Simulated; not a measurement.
# Angle-resolved view of the (100) face of bcc Rb (6-atom slab), part 2 of 2

Aim: the bands that angle-resolved photoemission would see on the (100) face of bcc Rb (6-atom slab), and the vacuum level.

DFT, PBEsol, plane-wave PAW, default files, scalar-relativistic.

So far, work function, upper face (eV): step 2 (relaxation) 2.14.

## (3) Bands by layer (continued)

Peaks of A(k,E) at the labelled points: for each region the eleven nearest the zero at most, each over 6 % of that point's highest, and the highest may be left out; weight and spread sum the levels within three half widths or 0.3 eV, so near peaks share levels. Peaks of the spectral function, the first 40 of 63 rows:

```csv
point,weight on,E (eV),A (1/eV),weight near the peak,rms spread of levels (eV)
M,total,0.9,10.21,12,0.3
M,total,1.16,10.29,12,0.291
M,total,1.54,6.525,10,0.37
M,total,2.36,9.86,8,0.184
M,total,3.1,4.601,6,0.468
M,total,3.66,3.955,4,0.282
M,top,1.18,2.17,2.137,0.284
M,top,1.56,1.439,1.914,0.343
M,top,2.34,3.151,2.46,0.166
M,top,3.08,1.002,1.381,0.487
M,middle,0.36,1.145,1.309,0.243
M,middle,0.84,1.635,2.19,0.34
M,middle,1.18,1.827,1.78,0.237
M,middle,2.02,0.918,0.88,0.314
M,middle,2.48,0.716,0.752,0.237
M,middle,3.1,0.673,0.774,0.428
Γ,total,-1.9,2.216,2,0.172
Γ,total,-1.6,2.348,3,0.361
Γ,total,-1.04,2.159,2,0.267
Γ,total,-0.38,2.141,1,0
Γ,total,0.28,2.294,2,0.294
Γ,total,0.9,2.84,3,0.24
Γ,total,1.5,6.099,5,0.237
Γ,total,2.02,3.712,5,0.34
Γ,total,3.2,15.84,16,0.273
Γ,top,-1.58,0.416,0.527,0.327
Γ,top,-1.04,0.533,0.462,0.263
Γ,top,-0.38,0.524,0.261,0
Γ,top,0.28,0.474,0.364,0.288
Γ,top,0.9,0.455,0.469,0.252
Γ,top,1.52,1.255,1.037,0.233
Γ,top,2,0.769,1.106,0.308
Γ,top,2.66,0.838,1.152,0.299
Γ,top,3.24,1.905,1.771,0.219
Γ,middle,-1.92,0.479,0.293,0.083
Γ,middle,-1.04,0.432,0.253,0.137
Γ,middle,-0.38,0.191,0.064,0
Γ,middle,0.3,0.327,0.329,0.292
Γ,middle,0.9,0.467,0.486,0.219
Γ,middle,1.32,0.673,0.576,0.247
```

The DOS has structure finer than the step of the table below, so its rows give means over 2 eV, whole bins alone (the curve runs from -30.0 to 3.73 eV). Peaks (eV: height): total -28.9: 28.7, -13.0: 82.9, 2.8: 17.9; Rb 4p -13.0: 82.6; Rb 5s 0.3: 5.98; Rb 5p* 1.9: 13.1, 2.8: 17.4; Rb 4s -28.9: 28.5.

* holds the states left over by the projection beside any projected weight of its own. DOS against E, zero at the Fermi level; means over each step; values in states/eV/cell:

```csv
E (eV),total,Rb 4p,Rb 5s,Rb 5p*,Rb 4s
-28,3.77,0,0.0165,0,3.76
-26,0,0,0,0,0
-24,0,0,0,0,0
-22,0,0,0,0,0
-20,0,0,0,0,0
-18,0,0,0,0,0
-16,0,0,0,0,0
-14,9.68,9.66,0.0239,0,0
-12,8.32,8.30,0.0223,0,0
-10,0,0,0,0,0
-8,0,0,0,0,0
-6,0,0,0,0,0
-4,0,0,0,0,0
-2,0.889,0,0.875,0.0141,0
0,5.80,0,4.09,1.71,0
2,13.6,0,0.633,13.0,0
```

Sums over each group's atoms; a table of it gives point samples, which can step over narrow peaks. DOS of the group against E, zero at the Fermi level; 7 of 12 lines; values in states/eV:

```csv
E (eV),other layers: Rb 4p,other layers: Rb 5s,layer 2: Rb 4p,layer 3: Rb 4p,layer 1: Rb 5s,layer 2: Rb 5s,layer 3: Rb 5s
-4,0,0,0,0,0,0,0
-2,0,0.176,0,0,0.0209,0.0617,0.0930
0,0,2.50,0,0,0.967,0.705,0.827
2,0,0.181,0,0,0.0966,0.0528,0.0319
```

This run's widths, added to any smearing of the DOS itself: Gaussian 0.1 eV, Lorentzian 0.05 eV plus 0.08 an eV of depth. Intensity against binding energy, zero at the Fermi level; values in % of the maximum within 13 eV:

```csv
binding energy (eV),21.2 eV,150 eV,1486.7 eV,8047.8 eV,9251.7 eV
-1,0.713,0.239,0.214,0.287,0.300
0,55.5,1.76,1.10,2.51,2.77
1,53.9,1.92,1.25,2.91,3.22
2,7.26,0.547,0.454,0.757,0.812
3,0.546,0.414,0.383,0.470,0.486
4,0.221,0.487,0.457,0.540,0.555
5,0.122,0.599,0.566,0.652,0.668
6,0.0773,0.761,0.725,0.817,0.834
7,0.0536,1.01,0.967,1.07,1.08
8,0.0393,1.41,1.36,1.47,1.49
9,0.0301,2.14,2.08,2.20,2.22
10,0.0238,3.65,3.59,3.72,3.74
11,0.0193,7.68,7.68,7.82,7.84
12,-,24.8,25.4,25.6,25.6
13,-,102,101,101,101
14,-,32.2,29.3,29.1,29.1
15,-,9.09,8.43,8.59,8.63
16,-,4.19,3.90,4.16,4.21
17,-,2.50,2.31,2.63,2.69
18,-,1.75,1.59,1.98,2.06
19,-,1.38,1.23,1.71,1.80
20,-,1.22,1.05,1.64,1.75
21,-,1.18,0.981,1.74,1.87
22,-,1.25,1.01,1.99,2.17
23,-,1.46,1.14,2.47,2.71
24,-,1.86,1.42,3.31,3.66
25,-,2.63,1.97,4.87,5.40
26,-,4.22,3.14,8.02,8.92
27,-,7.96,5.90,15.4,17.2
28,-,17.6,13.0,34.5,38.5
29,-,28.8,20.7,54.7,60.9
```

Maxima picked by a test of local sharpness, so broad peaks and shoulders can be missing; peaks within 0.45 eV of a curve's cut are left out. Valence peaks, by row:

```csv
photon energy (eV),binding energy (eV),height (% of the maximum within 13 eV),main shell,its share (%)
21.2,0.25,100,Rb 5s,85.32
150,29,28.86,Rb 4s,99.51
150,13.1,103.3,Rb 4p,99.82
1487,28.95,20.74,Rb 4s,99.35
1487,13.05,101.3,Rb 4p,99.87
8048,28.95,54.89,Rb 4s,99.74
8048,13,101.1,Rb 4p,99.65
8048,0.25,4.574,Rb 5s,92.48
9252,28.95,61.13,Rb 4s,99.77
9252,13,101.1,Rb 4p,99.61
9252,0.25,5.066,Rb 5s,93
```

The planar mean, electrostatic potential oscillates, so the rows of the table below give means over windows of 2.78 Å about each position, cut where the curve ends. Its maxima inside the range that stand out by 2 % of the span (Å: eV): 9.4: 0.965, 12.2: 0.953, 15.0: 0.945, 17.8: 0.953, 20.6: 0.965. Its minima: 8.1: -5.63, 10.8: -5.51, 13.6: -5.56, 16.4: -5.56, 19.2: -5.51, 22.0: -5.63.

From the Fermi level. Table of planar mean, electrostatic potential by z; means over each step:

z (Å), planar mean, electrostatic potential (eV) and a bar from the least value:
```
     1.39       2.16 ##############################
     4.17       2.11 ##############################
     6.95      -0.72 ######
     9.73      -1.47 
    12.51      -1.47 
    15.29      -1.47 
    18.07      -1.46 
    20.85      -1.50 
    23.63       0.75 ##################
    26.41       2.14 ##############################
    29.19       2.16 ##############################
```

Window up to 3.7 eV. Shell moments, by row:

```csv
element,shell,occupied states an atom,centre of occupied part (eV),rms width of occupied part (eV),centre up to the window's top (eV),rms width up to the window's top (eV)
Rb,4s,1.992,-28.95,0.1788,-28.95,0.1788
Rb,5s,0.985,-1.143,2.924,-0.1932,2.383
Rb,4p,5.984,-13.04,0.1805,-13.04,0.1805
Rb,5p*,0.04306,-0.4271,0.399,2.319,0.9051
```

Recipe: projected DOS times atomic cross section and asymmetry factor (unpolarised light, 60° from the beam), occupied states only, Fermi edge at 300 K, a Lorentzian width of 0.05 eV growing by 0.08 eV per eV of binding energy, and a resolution of 0.1 eV. Each atom is damped by exp[−depth/(λ cos θ)], θ = 45° from the normal, λ from the universal curve. Curves are cut 10 eV under the photon energy, above any shell that the free atom's threshold puts out of reach, or at the lower edge of the window: 11.2 eV at 21.2 eV, 30 eV at 150 eV, 30 eV at 1486.7 eV, 30 eV at 8047.8 eV and 30 eV at 9251.7 eV. A star in tables and legends marks shells that hold the states left over by the projection (0.4 % of the filled ones), a stand-in for orbitals that the files don't project on. Matrix elements of the solid and inelastic losses aren't modelled, nor non-dipole terms, which matter above 3 keV.

Share of each shell in the spectrum's area (%), by photon energy:

```csv
shell,21.2 eV,150 eV,1486.7 eV,8047.8 eV,9251.7 eV
Rb 4s,0.0,28.5,22.9,43.9,46.5
Rb 5s,89.8,1.2,0.8,1.6,1.7
Rb 4p,0.0,70.3,76.2,54.5,51.8
Rb 5p*,10.2,0.0,0.0,0.0,0.0
```

Regions along c: top from 20.6 to 26.0 Å, middle from 13.6 to 16.4 Å.

States with weight above 0.08 nearest the zero at M of the zone, within the window kept, -1.9 to 3.8 eV (levels that the program groups as degenerate share a row):

```csv
E (eV),"weight, total","weight, top","weight, middle"
0.33,2.00,0.11,0.54
0.70,2.00,0.34,0.10
0.82,2.00,0.09,0.60
0.96,2.00,0.28,0.07
1.18,2.00,0.59,0.37
1.21,2.00,0.41,0.51
1.59,2.00,0.42,0.13
2.01,2.00,0.49,0.40
2.33,2.00,0.70,0.06
2.35,2.00,0.76,0.03
```

States with weight above 0.08 nearest the zero at Γ of the zone, within the window kept, -1.9 to 3.8 eV (levels that the program groups as degenerate share a row):

```csv
E (eV),"weight, total","weight, top","weight, middle"
-1.92,1.00,0.07,0.28
-1.58,1.00,0.19,0.02
-1.04,1.00,0.27,0.23
-0.38,1.00,0.26,0.06
0.28,1.00,0.22,0.14
0.87,1.00,0.15,0.18
1.31,1.00,0.06,0.28
1.43,1.00,0.26,0.03
1.54,1.00,0.27,0.07
1.57,1.00,0.19,0.02
```

States with weight above 0.08 nearest the zero at X of the zone, within the window kept, -1.9 to 3.8 eV (levels that the program groups as degenerate share a row):

```csv
E (eV),"weight, total","weight, top","weight, middle"
-0.54,2.00,0.12,0.56
-0.27,2.00,0.36,0.05
0.12,2.00,0.48,0.44
0.83,2.00,0.60,0.13
1.32,2.00,0.42,0.32
1.82,2.00,0.41,0.27
2.31,2.00,0.58,0.16
2.64,2.00,0.42,0.20
2.64,2.00,0.10,0.53
2.84,2.00,0.23,0.24
```

The largest force component on a free atom is 0.010 eV/Å, so the atoms are at rest for these settings too. At the Fermi level the DOS is 5.50 states/eV a cell, and on the broadened curves Rb 5s holds 89 % of the total there.

## (4) Outcome

```
work function          : 2.16 eV
states held at the top : 2.35 eV at M (38 % on each face)
```

What this shows: The Fermi level of the (100) face of bcc Rb (6-atom slab) lies 2.16 eV below the vacuum. 1 level of weight over 0.3 between −3.0 and 3.0 eV at the labelled points keeps to the outer layers (over 36 % in the top region, under 6 % in the middle), as surface states do (in so thin a slab a quantum-well level with a node in the middle can look the same); it lies at 2.35 eV (M), an empty state that only inverse or two-photon photoemission would see. At 21.2 eV the valence spectrum has its highest listed peak within 10.8 eV at 0.2 eV (Rb 5s). The shell named is the one with most of the intensity, cross sections included, not always the one with most states there. In the main run, from 1486.7 eV towards hard X-rays the Rb 4s share grows by 24 points, as its cross section falls more slowly with photon energy than those of the shells it gains on. Small or evenly spaced maxima in the DOS and spectra can be ripples of the k-mesh or the slab's few quantum-well levels.

What the underlying runs cost (PBEsol, Rb, 6 atoms, cutoff 420 eV), all on 4 threads of Intel Xeon at 2.70GHz, shared host:

| run | k-mesh | wall time |
| --- | --- | --- |
| relaxation of atoms | 6×6×1 | 21 s |
| SCF, states at listed k-points, fields at the nuclei and DOS | 8×8×1 | 51 s |

[Logs are printed without paths, hosts, clocks, repeated set-up lines and the standing remarks that a program may print on its own settings, such as how far it seeks lower states.]

[Hosts, paths, dates, database ids (printed as entryN), source tags and the programs' standing remarks are cut or masked in the printed files.]

[Maps of the electrostatic potential energy from the program leave out the sawtooth potential of an applied field or a dipole correction, so their vacuum need not be flat; work functions include it.]
